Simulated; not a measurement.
# The PbSe/SnTe superlattice along [001]: levels across the interface, part 3 of 3

Wanted: how the levels line up in the PbSe/SnTe superlattice along [001]. Spin–orbit coupling is left out of the bands throughout.

DFT, LDA, plane-wave PAW, default files, scalar-relativistic.

So far: The structure; Relaxing the atoms; Bands by layer.

**3. Bands by layer (continued)**

The intensity has structure finer than the step of the table below, so its rows give means over 2 eV, whole bins alone (the curve runs from -23.3 to 1.44 eV). Peaks (eV: height): Se K-beta valence -2.4: 100.0; Se K-beta valence, E along x -2.3: 105; Se K-beta valence, E along y -2.3: 105; Se K-beta valence, E along z -2.6: 89.8; Se L3-N1 -12.8: 100.0.

Shapes are the site's partial DOS without matrix elements, which overweights lines from ligand s bands. Table of intensity by emission energy less the core level's binding energy, zero at the top of the filled bands on the mesh; means over each step; values in % of the unpolarised maximum:

| emission energy less the core level's binding energy (eV) | Se K-beta valence | Se K-beta valence, E along x | Se K-beta valence, E along y | Se K-beta valence, E along z | Se L3-N1 |
| --- | --- | --- | --- | --- | --- |
| -22 | 0.788 | 0.766 | 0.766 | 0.831 | 1.53 |
| -20 | 1.04 | 1.01 | 1.01 | 1.09 | 2.55 |
| -18 | 1.49 | 1.45 | 1.45 | 1.56 | 5.27 |
| -16 | 1.95 | 1.90 | 1.90 | 2.05 | 12.7 |
| -14 | 2.66 | 2.58 | 2.58 | 2.81 | 54.7 |
| -12 | 4.29 | 4.10 | 4.10 | 4.66 | 72.0 |
| -10 | 8.79 | 8.24 | 8.24 | 9.90 | 18.6 |
| -8 | 15.6 | 14.4 | 14.4 | 18.2 | 12.4 |
| -6 | 25.9 | 24.9 | 24.9 | 28.1 | 5.63 |
| -4 | 67.4 | 68.1 | 68.1 | 66.2 | 3.68 |
| -2 | 92.5 | 97.5 | 97.5 | 82.5 | 3.87 |
| 0 | 41.8 | 42.4 | 42.4 | 40.7 | 2.07 |

Sums over each group's atoms; left-over states aren't shared out by site. Site centres, by row:

| group | element | shell | occupied states | centre of occupied part (eV) | centre up to the window's top (eV) |
| --- | --- | --- | --- | --- | --- |
| PbSe middle | Pb | 6s | 1.945 | -7.642 | -7.418 |
| PbSe middle | Pb | 6p | 1.644 | -4.442 | 0.09033 |
| PbSe middle | Pb | 5d | 9.997 | -17 | -17 |
| PbSe middle | Se | 4s | 1.833 | -12.16 | -11.12 |
| PbSe middle | Se | 4p | 4.519 | -2.991 | -2.034 |
| SnTe middle | Sn | 5s | 1.881 | -6.103 | -5.724 |
| SnTe middle | Sn | 5p | 2.012 | -4.037 | -0.4682 |
| SnTe middle | Sn | 4d | 9.998 | -21.35 | -21.35 |
| SnTe middle | Te | 5s | 1.798 | -10.39 | -9.294 |
| SnTe middle | Te | 5p | 4.262 | -2.888 | -1.893 |
| other atoms | Pb | 6s | 5.836 | -7.626 | -7.403 |
| other atoms | Pb | 6p | 5.009 | -4.384 | 0.07178 |
| other atoms | Pb | 5d | 29.99 | -16.98 | -16.98 |
| other atoms | Se | 4s | 5.508 | -12.15 | -11.12 |
| other atoms | Se | 4p | 13.54 | -2.981 | -1.995 |
| other atoms | Sn | 5s | 5.643 | -6.121 | -5.735 |
| other atoms | Sn | 5p | 5.95 | -4.104 | -0.4473 |
| other atoms | Sn | 4d | 29.99 | -21.39 | -21.39 |
| other atoms | Te | 5s | 5.385 | -10.42 | -9.304 |
| other atoms | Te | 5p | 12.82 | -2.911 | -1.935 |

Window up to 3.8 eV. Shell moments, by row:

| element | shell | occupied states an atom | centre of occupied part (eV) | rms width of occupied part (eV) | centre up to the window's top (eV) | rms width up to the window's top (eV) |
| --- | --- | --- | --- | --- | --- | --- |
| Pb | 6s | 1.945 | -7.63 | 2.687 | -7.407 | 3.032 |
| Pb | 6p | 1.663 | -4.399 | 3.583 | 0.07641 | 3.877 |
| Pb | 5d | 9.997 | -16.99 | 0.6373 | -16.98 | 0.7007 |
| Se | 4s | 1.835 | -12.15 | 2.263 | -11.12 | 4.207 |
| Se | 4p | 4.514 | -2.984 | 2.03 | -2.005 | 2.863 |
| Sn | 5s | 1.881 | -6.116 | 2.92 | -5.732 | 3.352 |
| Sn | 5p | 1.991 | -4.087 | 3.254 | -0.4525 | 3.832 |
| Sn | 4d | 9.998 | -21.38 | 0.5646 | -21.38 | 0.6239 |
| Te | 5s | 1.796 | -10.41 | 2.353 | -9.302 | 4.171 |
| Te | 5p | 4.27 | -2.905 | 2.169 | -1.924 | 2.921 |

Broadened DOS, unweighted empty DOS against E, zero at the top of the filled bands on the mesh; read off at these points:

| E (eV) | broadened DOS, unweighted empty DOS (states/eV/cell) |
| --- | --- |
| -0.96 | 0 |
| -0.86 | 3.1e-5 |
| -0.66 | 6.0e-4 |
| -0.56 | 0.00210 |
| -0.36 | 0.0176 |
| -0.26 | 0.0425 |
| -0.06 | 0.183 |
| 0.04 | 0.337 |
| 0.24 | 0.963 |
| 0.34 | 1.51 |
| 0.44 | 2.26 |
| 0.64 | 4.37 |
| 0.74 | 5.66 |
| 0.94 | 8.23 |
| 1.04 | 9.26 |
| 1.24 | 10.4 |
| 1.34 | 10.5 |
| 1.54 | 10.5 |
| 1.64 | 10.4 |
| 1.84 | 10.2 |
| 1.94 | 10.0 |
| 2.04 | 9.88 |
| 2.24 | 9.89 |
| 2.34 | 9.92 |
| 2.54 | 9.80 |
| 2.64 | 9.80 |
| 2.84 | 10.5 |
| 2.94 | 11.3 |
| 3.14 | 13.1 |
| 3.24 | 13.8 |

Recipe: projected DOS times atomic cross section and asymmetry factor (unpolarised light, 54.7° from the beam), occupied states only, Fermi edge at 20 K, a Lorentzian width of 0.1 eV growing by 0.08 eV per eV of binding energy, and a resolution of 0.6 eV. Curves are cut 10 eV under the photon energy, above any shell that the free atom's threshold puts out of reach, or at the lower edge of the window: 11.2 eV at 21.2 eV, 23.3 eV at 40.8 eV, 23.3 eV at 60 eV, 23.3 eV at 1486.7 eV and 23.3 eV at 9251.7 eV. Matrix elements of the solid and inelastic losses aren't modelled, nor non-dipole terms, which matter above 3 keV.

Share of each shell in the spectrum's area (%), by photon energy:

| shell | 21.2 eV | 40.8 eV | 60 eV | 1486.7 eV | 9251.7 eV |
| --- | --- | --- | --- | --- | --- |
| Pb 6s | 3.1 | 0.1 | 0.1 | 1.1 | 5.1 |
| Pb 6p | 7.8 | 0.5 | 0.1 | 0.6 | 2.1 |
| Pb 5d | 0.0 | 76.6 | 39.8 | 42.9 | 54.6 |
| Se 4s | 0.0 | 0.2 | 0.3 | 2.3 | 5.7 |
| Se 4p | 50.2 | 1.1 | 0.3 | 3.7 | 2.9 |
| Sn 5s | 0.1 | 0.2 | 0.1 | 1.4 | 4.3 |
| Sn 5p | 6.4 | 0.3 | 0.1 | 0.9 | 1.4 |
| Sn 4d | 0.0 | 19.7 | 58.7 | 42.2 | 12.7 |
| Te 5s | 0.2 | 0.2 | 0.2 | 1.8 | 5.7 |
| Te 5p | 32.1 | 1.1 | 0.3 | 3.2 | 5.4 |

Cross sections used, in Mb an electron:

| shell | 21.2 eV | 40.8 eV | 60 eV | 1486.7 eV | 9251.7 eV |
| --- | --- | --- | --- | --- | --- |
| Pb 6s | 0.31 | 0.029 | 0.020 | 4.9e-4 | 2.0e-5 |
| Pb 6p | 0.99 | 0.16 | 0.053 | 2.8e-4 | 9.6e-6 |
| Pb 5d | - | 4.5 | 2.6 | 0.0037 | 4.3e-5 |
| Se 4s | - | 0.075 | 0.091 | 0.0011 | 2.4e-5 |
| Se 4p | 2.0 | 0.14 | 0.044 | 6.9e-4 | 4.9e-6 |
| Sn 5s | 0.0091 | 0.048 | 0.050 | 6.1e-4 | 1.8e-5 |
| Sn 5p | 0.64 | 0.081 | 0.028 | 3.7e-4 | 5.4e-6 |
| Sn 4d | - | 1.2 | 4.0 | 0.0037 | 1.0e-5 |
| Te 5s | 0.034 | 0.053 | 0.061 | 8.4e-4 | 2.5e-5 |
| Te 5p | 1.4 | 0.15 | 0.050 | 6.2e-4 | 9.8e-6 |

Regions along c: PbSe middle from 1.5 to 4.5 Å, SnTe middle from 13.6 to 16.6 Å.

States with weight above 0.08 nearest the zero at M of the zone, within the window kept, -7.8 to 4.1 eV (levels that the program groups as degenerate share a row):

| E (eV) | weight, total | weight, PbSe middle | weight, SnTe middle |
| --- | --- | --- | --- |
| -3.16 | 2.00 | 0.37 | 0.14 |
| -2.38 | 1.00 | 0.24 | 0.12 |
| -2.38 | 1.00 | 0.05 | 0.04 |
| -2.32 | 1.00 | 0.09 | 0.15 |
| -2.32 | 1.00 | 0.12 | 0.15 |
| -0.58 | 1.00 | 0.15 | 0.24 |
| -0.57 | 1.00 | 0.03 | 0.07 |
| 1.43 | 1.00 | 0.19 | 0.19 |
| 1.44 | 1.00 | 0.05 | 0.04 |
| 2.86 | 2.00 | 0.06 | 0.43 |

States with weight above 0.08 nearest the zero at Γ of the zone, within the window kept, -7.8 to 4.1 eV (levels that the program groups as degenerate share a row):

| E (eV) | weight, total | weight, PbSe middle | weight, SnTe middle |
| --- | --- | --- | --- |
| -2.17 | 1.00 | 0.21 | 0.05 |
| -2.12 | 2.00 | 0.56 | 0.25 |
| -2.07 | 2.00 | 0.05 | 0.10 |
| -1.76 | 2.00 | 0.08 | 0.46 |
| -1.72 | 1.00 | 0.14 | 0.07 |
| -1.52 | 1.00 | 0.14 | 0.10 |
| -0.93 | 1.00 | 0.03 | 0.13 |
| -0.92 | 1.00 | 0.09 | 0.24 |
| 2.00 | 1.00 | 0.20 | 0.06 |
| 2.13 | 1.00 | 0.05 | 0.13 |

The largest force component on a free atom is 0.008 eV/Å, so the atoms are at rest for these settings too.

**4. An end member: PbSe**

System of this step: PbSe. The structure is tetragonal, space group I4/mmm (No. 139). The conventional cell has a = 4.456 Å, b = 4.456 Å, c = 6.013 Å, α = 90.00°, β = 90.00°, γ = 90.00°. Nearest to Pb lie 6 Se at 3.01 to 3.15 Å. Se has 6 Pb at 3.01 to 3.15 Å nearest. Farther neighbours and most contacts between anions are not listed.

The pure end member fixes one end of the scale.

The input, input.yaml:

```yaml
crystal:
  lattice:
    - [4.455974803, 0.0, 0.0]
    - [0.0, 4.455974803, 0.0]
    - [0.0, 0.0, 6.01306]
  atoms:
    - { symbol: Pb, position: [0.0, 0.0, 0.0] }
    - { symbol: Se, position: [0.5, 0.5, 0.0] }
    - { symbol: Pb, position: [0.5, 0.5, 0.5] }
    - { symbol: Se, position: [0.0, 0.0, 0.5] }
kpoints:
  mp_grid: { grid: [8, 8, 6] }
scf:
  occupations: { method: fermi_dirac, width: 0.02 }
  n_extra_bands: 8
hamiltonian:
  xc: lda
  pseudopotentials: { kind: paw }
output:
  forces: true
  stress: true
  write_potential: true
  volumetric_format: []
  dos:
    projected: true
    de: 0.05
    e_range: [-30, 12]
    nscf_kmesh: { grid: [10, 10, 8] }
```

Command:

```sh
$ dft run input.yaml --threads 4 --pin off --max-ram 10240MiB --backend cpu --events-out ev --progress --plain --runs-dir out
```

Numbers of over 12 decimals in the logs are rounded to 6 here.

Output:

```text
[...]
Crystal: 4 atoms, lattice volume = 119.394 Å³
Basis set: ecut = 420 eV, 2381 PW (Γ)
Bands: 38, of which v1, the nominal top of the filled ones, is band 30 counted from 1 (29 counted from 0)
Symmetry: 32 space group operations
[...]
k-points: 60 of 384
[...]
SCF iter   1: F=—  HF=-33973.145640 eV  |F-HF|=—  |Δ(HF+E_count)|=         —  Δρ=4.08e-3  dr2=1.49e-2  ethr=1.77e-3  ⟨swp⟩=8.0  Hψ=9799  notcnv=0  defer=1
[...]
SCF iter   7: F=-33973.137810 eV  HF=-33973.137810 eV  |F-HF|=6.38e-9  |Δ(HF+E_count)|=   5.46e-8  Δρ=2.99e-6  dr2=7.77e-9  ethr=1.67e-10  ⟨swp⟩=12.5  Hψ=16637  notcnv=0
SCF 1 converged in 7 iterations: F = -33973.137810 eV  dr2 = 7.77e-9
[...]
SCF converged after 7 iterations
Free energy (F): -33973.137810 eV
[...]
Internal energy: -33973.137796 eV  (E = F + TS)
E sigma→0 (E₀):  -33973.137803 eV
Entropy (-TS):   -0.000013 eV (-0.003 meV/atom)
Fermi energy:    8.165191 eV
[...]
--- Stress (GPa, compression-positive) ---
       -5.241675       0.000000       0.000000
        0.000000      -5.241675       0.000000
        0.000000       0.000000      -0.266501
  P = ⅓ Tr σ = -3.5833 GPa (-35.833 kbar)
--- Band table (eV; the first three rows and the last of 60) ---
  k-point 0: bands = [... 26 lower, 4.9865, 6.0669, 6.4960, 6.4960, 11.7222, 12.2111, 12.2111, 13.2464, ... 4 higher]
  k-point 1: bands = [... 26 lower, 5.0748, 6.3813, 6.3813, 6.5389, 11.8224, 12.0283, 12.1249, 12.1249, ... 4 higher]
  k-point 2: bands = [... 26 lower, 5.3245, 6.0774, 6.0774, 7.4437, 10.2457, 12.0008, 12.1052, 12.1052, ... 4 higher]
  k-point 59: bands = [... 26 lower, 4.2132, 4.2132, 7.5710, 7.5710, 10.0250, 10.0250, 12.6580, 12.6580, ... 4 higher]
```

It took 5.6 s on 4 threads of Intel Xeon Platinum 8488C (Sapphire Rapids), shared host; peak memory 0.59 GiB.

Numbers from this step:

| Item | Value |
| --- | --- |
| free energy | -33973.1378 eV |
| Fermi energy | 8.165 eV |
| symmetry operations | 32 |
| pressure | -3.583 GPa |
| gap on the k-mesh | 0.2434 eV |
| share of occupied states in no projected shell | 0.0024 of the occupied states in the window |

From the valence-band maximum. Planar mean, electrostatic potential against z:

| z (Å) | planar mean, electrostatic potential (eV) |
| --- | --- |
| 0.00 | -8.11 |
| 0.13 | -8.01 |
| 0.27 | -7.69 |
| 0.53 | -5.87 |
| 0.67 | -4.13 |
| 0.80 | -1.93 |
| 0.94 | 0.191 |
| 1.07 | 1.65 |
| 1.34 | 2.88 |
| 1.47 | 3.06 |
| 1.60 | 3.00 |
| 1.74 | 2.69 |
| 1.87 | 2.11 |
| 2.00 | 1.02 |
| 2.27 | -3.06 |
| 2.41 | -5.08 |
| 2.54 | -6.52 |
| 2.67 | -7.41 |
| 2.81 | -7.88 |
| 3.07 | -8.08 |
| 3.21 | -7.88 |
| 3.34 | -7.41 |
| 3.47 | -6.52 |
| 3.61 | -5.08 |
| 3.88 | -0.815 |
| 4.01 | 1.02 |
| 4.14 | 2.11 |
| 4.28 | 2.69 |
| 4.41 | 3.00 |
| 4.54 | 3.06 |
| 4.81 | 2.44 |
| 4.94 | 1.65 |
| 5.08 | 0.191 |
| 5.21 | -1.93 |
| 5.34 | -4.13 |
| 5.61 | -7.02 |
| 5.75 | -7.69 |
| 5.88 | -8.01 |

Recipe: projected DOS times atomic cross section and asymmetry factor (unpolarised light, 54.7° from the beam), occupied states only, Fermi edge at 300 K, a Lorentzian width of 0.1 eV growing by 0.05 eV per eV of binding energy, and a resolution of 0.1 eV. Curves are cut 10 eV under the photon energy, above any shell that the free atom's threshold puts out of reach, or at the lower edge of the window: 11.1 eV at 21.2 eV, 18.3 eV at 40.8 eV, 18.3 eV at 1486.7 eV, 18.3 eV at 2150 eV and 18.3 eV at 5414.7 eV. Matrix elements of the solid and inelastic losses aren't modelled, nor non-dipole terms, which matter above 3 keV.

How the area divides among the shells (%):

| shell | 21.2 eV | 40.8 eV | 1486.7 eV | 2150 eV | 5414.7 eV |
| --- | --- | --- | --- | --- | --- |
| Pb 6s | 5.1 | 0.1 | 2.2 | 2.5 | 4.4 |
| Pb 6p | 12.4 | 0.6 | 1.1 | 1.2 | 2.0 |
| Pb 5d | 0.0 | 97.6 | 84.8 | 85.4 | 82.8 |
| Se 4s | 0.0 | 0.3 | 4.6 | 4.6 | 6.1 |
| Se 4p | 82.5 | 1.4 | 7.3 | 6.3 | 4.6 |

Cross sections used, in Mb an electron:

| shell | 21.2 eV | 40.8 eV | 1486.7 eV | 2150 eV | 5414.7 eV |
| --- | --- | --- | --- | --- | --- |
| Pb 6s | 0.31 | 0.029 | 4.9e-4 | 2.7e-4 | 5.5e-5 |
| Pb 6p | 0.99 | 0.16 | 2.8e-4 | 1.6e-4 | 3.0e-5 |
| Pb 5d | - | 4.5 | 0.0037 | 0.0018 | 2.0e-4 |
| Se 4s | - | 0.075 | 0.0011 | 5.4e-4 | 8.1e-5 |
| Se 4p | 2.0 | 0.14 | 6.9e-4 | 2.9e-4 | 2.4e-5 |

**5. An end member: SnTe**

System of this step: SnTe. The structure is cubic, space group Fm-3m (No. 225). Conventional cell: a = 6.302 Å, b = 6.302 Å, c = 6.302 Å, α = 90.00°, β = 90.00°, γ = 90.00°. Nearest to Sn lie 6 Te at 3.15 Å. Nearest to Te lie 6 Sn at 3.15 Å. Farther neighbours and most contacts between anions are not listed.

The pure end member fixes one end of the scale.

input.yaml, the sections that differ from step 4:

```yaml
crystal:
  lattice:
    - [4.455974803, 0.0, 0.0]
    - [0.0, 4.455974803, 0.0]
    - [0.0, 0.0, 6.3017]
  atoms:
    - { symbol: Sn, position: [0.0, 0.0, 0.0] }
    - { symbol: Te, position: [0.5, 0.5, 0.0] }
    - { symbol: Sn, position: [0.5, 0.5, 0.5] }
    - { symbol: Te, position: [0.0, 0.0, 0.5] }
# kpoints, scf, hamiltonian, output: as in step 4
```

Output:

```text
[...]
Crystal: 4 atoms, lattice volume = 125.125 Å³
Basis set: ecut = 420 eV, 2477 PW (Γ)
Bands: 38, of which v1, the nominal top of the filled ones, is band 30 counted from 1 (29 counted from 0)
Symmetry: 32 space group operations
[...]
k-points: 60 of 384
[...]
SCF iter   1: F=—  HF=-25414.542994 eV  |F-HF|=—  |Δ(HF+E_count)|=         —  Δρ=5.34e-3  dr2=1.48e-2  ethr=1.77e-3  ⟨swp⟩=8.4  Hψ=10723  notcnv=0
[...]
SCF iter   6: F=-25414.533244 eV  HF=-25414.533244 eV  |F-HF|=1.06e-7  |Δ(HF+E_count)|=   1.54e-7  Δρ=1.01e-5  dr2=9.82e-8  ethr=1.67e-10  ⟨swp⟩=14.2  Hψ=18191  notcnv=0
SCF 1 converged in 6 iterations: F = -25414.533244 eV  dr2 = 9.82e-8
[...]
SCF converged after 6 iterations
Free energy (F): -25414.533244 eV
[...]
Internal energy: -25414.533043 eV  (E = F + TS)
E sigma→0 (E₀):  -25414.533143 eV
Entropy (-TS):   -0.000201 eV (-0.050 meV/atom)
Fermi energy:    9.343271 eV
[...]
--- Stress (GPa, compression-positive) ---
       -1.454137       0.000000       0.000000
        0.000000      -1.454137       0.000000
        0.000000       0.000000      -1.552375
  P = ⅓ Tr σ = -1.4869 GPa (-14.869 kbar)
--- Band table (eV; the first three rows and the last of 60) ---
  k-point 0: bands = [... 26 lower, 5.6318, 7.2313, 7.2313, 7.2324, 11.5498, 12.6342, 12.6342, 12.6345, ... 4 higher]
  k-point 1: bands = [... 26 lower, 5.7154, 7.0884, 7.0884, 7.8118, 11.5401, 11.6428, 12.6576, 12.6576, ... 4 higher]
  k-point 2: bands = [... 26 lower, 5.9560, 6.7355, 6.7355, 8.5752, 10.2267, 11.9206, 12.8214, 12.8214, ... 4 higher]
  k-point 59: bands = [... 26 lower, 4.5438, 4.5438, 8.5302, 8.5302, 10.1489, 10.1489, 13.9702, 13.9702, ... 4 higher]
```

The job ended after 6 s (4 threads; peak memory 0.59 GiB; 23 s of CPU time).

This step gave:

```yaml
free_energy: -25414.5332 eV
energy_at_zero_smearing: -25414.5331 eV
fermi_energy: 9.343 eV
pressure: -1.487 GPa
gap_on_the_k_mesh: 0.1064 eV
share_of_occupied_states_in_no_projected_shell: 0.0029 of the occupied states in the window
```

From the valence-band maximum. Table of planar mean, electrostatic potential by z:

| z (Å) | planar mean, electrostatic potential (eV) |
| --- | --- |
| 0.00 | -1.32 |
| 0.28 | -2.87 |
| 0.56 | -4.47 |
| 0.84 | -2.44 |
| 1.12 | 0.926 |
| 1.40 | 2.33 |
| 1.82 | 2.11 |
| 2.10 | 0.257 |
| 2.38 | -3.28 |
| 2.66 | -4.34 |
| 2.94 | -2.27 |
| 3.22 | -1.44 |
| 3.50 | -3.47 |
| 3.78 | -4.34 |
| 4.06 | -1.50 |
| 4.34 | 1.43 |
| 4.76 | 2.54 |
| 5.04 | 1.82 |
| 5.32 | -0.572 |
| 5.60 | -3.94 |
| 5.88 | -3.99 |
| 6.16 | -1.77 |

The spectra weight each projected shell by its atomic cross section (Dirac–Hartree–Slater) and angular factor, for linear light with the analyser at 0° from the polarisation. Broadening, on top of any smearing of the DOS itself: a Gaussian of 0.2 eV and a Lorentzian of 0.05 eV plus 0.03 times the binding energy (full widths), Fermi edge at 300 K. Curves are cut 10 eV under the photon energy, above any shell that the free atom's threshold puts out of reach, or at the lower edge of the window: 11.2 eV at 21.2 eV, 23.2 eV at 60 eV, 23.2 eV at 1486.7 eV, 23.2 eV at 5414.7 eV and 23.2 eV at 8047.8 eV. Dipole terms alone, which is rough above 3 keV; no background, satellites or final-state effects.

How the area divides among the shells (%):

| shell | 21.2 eV | 60 eV | 1486.7 eV | 5414.7 eV | 8047.8 eV |
| --- | --- | --- | --- | --- | --- |
| Sn 5s | 0.0 | 0.5 | 3.4 | 11.8 | 16.9 |
| Sn 5p | 16.0 | 0.1 | 2.0 | 4.3 | 4.8 |
| Sn 4d | 0.0 | 98.5 | 82.9 | 51.9 | 37.5 |
| Te 5s | 0.1 | 0.5 | 4.5 | 15.6 | 22.4 |
| Te 5p | 83.8 | 0.5 | 7.2 | 16.4 | 18.4 |

**6. Results**

No offset is given: the route used here needs clear gaps, and this functional, which underestimates gaps, leaves none in the superlattice. A full set of core levels wasn't obtained in this session. At 21.2 eV the valence spectrum has its highest listed peak within 10.8 eV at 2.3 eV (Se 4p). At 1486.7 eV the valence spectrum has its highest listed peaks within 13 eV at 2.3 eV (mixed, Se 4p leading), 7.4 eV (mixed, Sn 5s leading), 8.2 eV (mixed, Pb 6s leading) and 12.8 eV (mixed, Se 4s leading), and the deeper Pb 5d line at 17.0 eV is higher still (without the spin–orbit splitting that a measurement shows). The shell named is the one with most of the intensity, cross sections included, not always the one with most states there. The k-mesh shows a small opening between filled and empty bands, but along the path they come within 0.05 eV of each other or close in steeply between the sampled points, which is below what this mesh and smearing resolve, so no gap is quoted; energies count from the top of the filled bands on the mesh, a little under the Fermi level. Semilocal functionals put filled localised shells such as Pb 5d too near the top of the filled states. Spin–orbit coupling is left out, which matters for the heavy atoms here.

[Logs are printed without paths, hosts, clocks, repeated set-up lines and the standing remarks that a program may print on its own settings, such as how far it seeks lower states.]

[Hosts, paths, dates, database ids (printed as entryN), source tags and the programs' standing remarks are cut or masked in the printed files.]

[Maps of the electrostatic potential energy from the program leave out the sawtooth potential of an applied field or a dipole correction, so their vacuum need not be flat; work functions include it.]
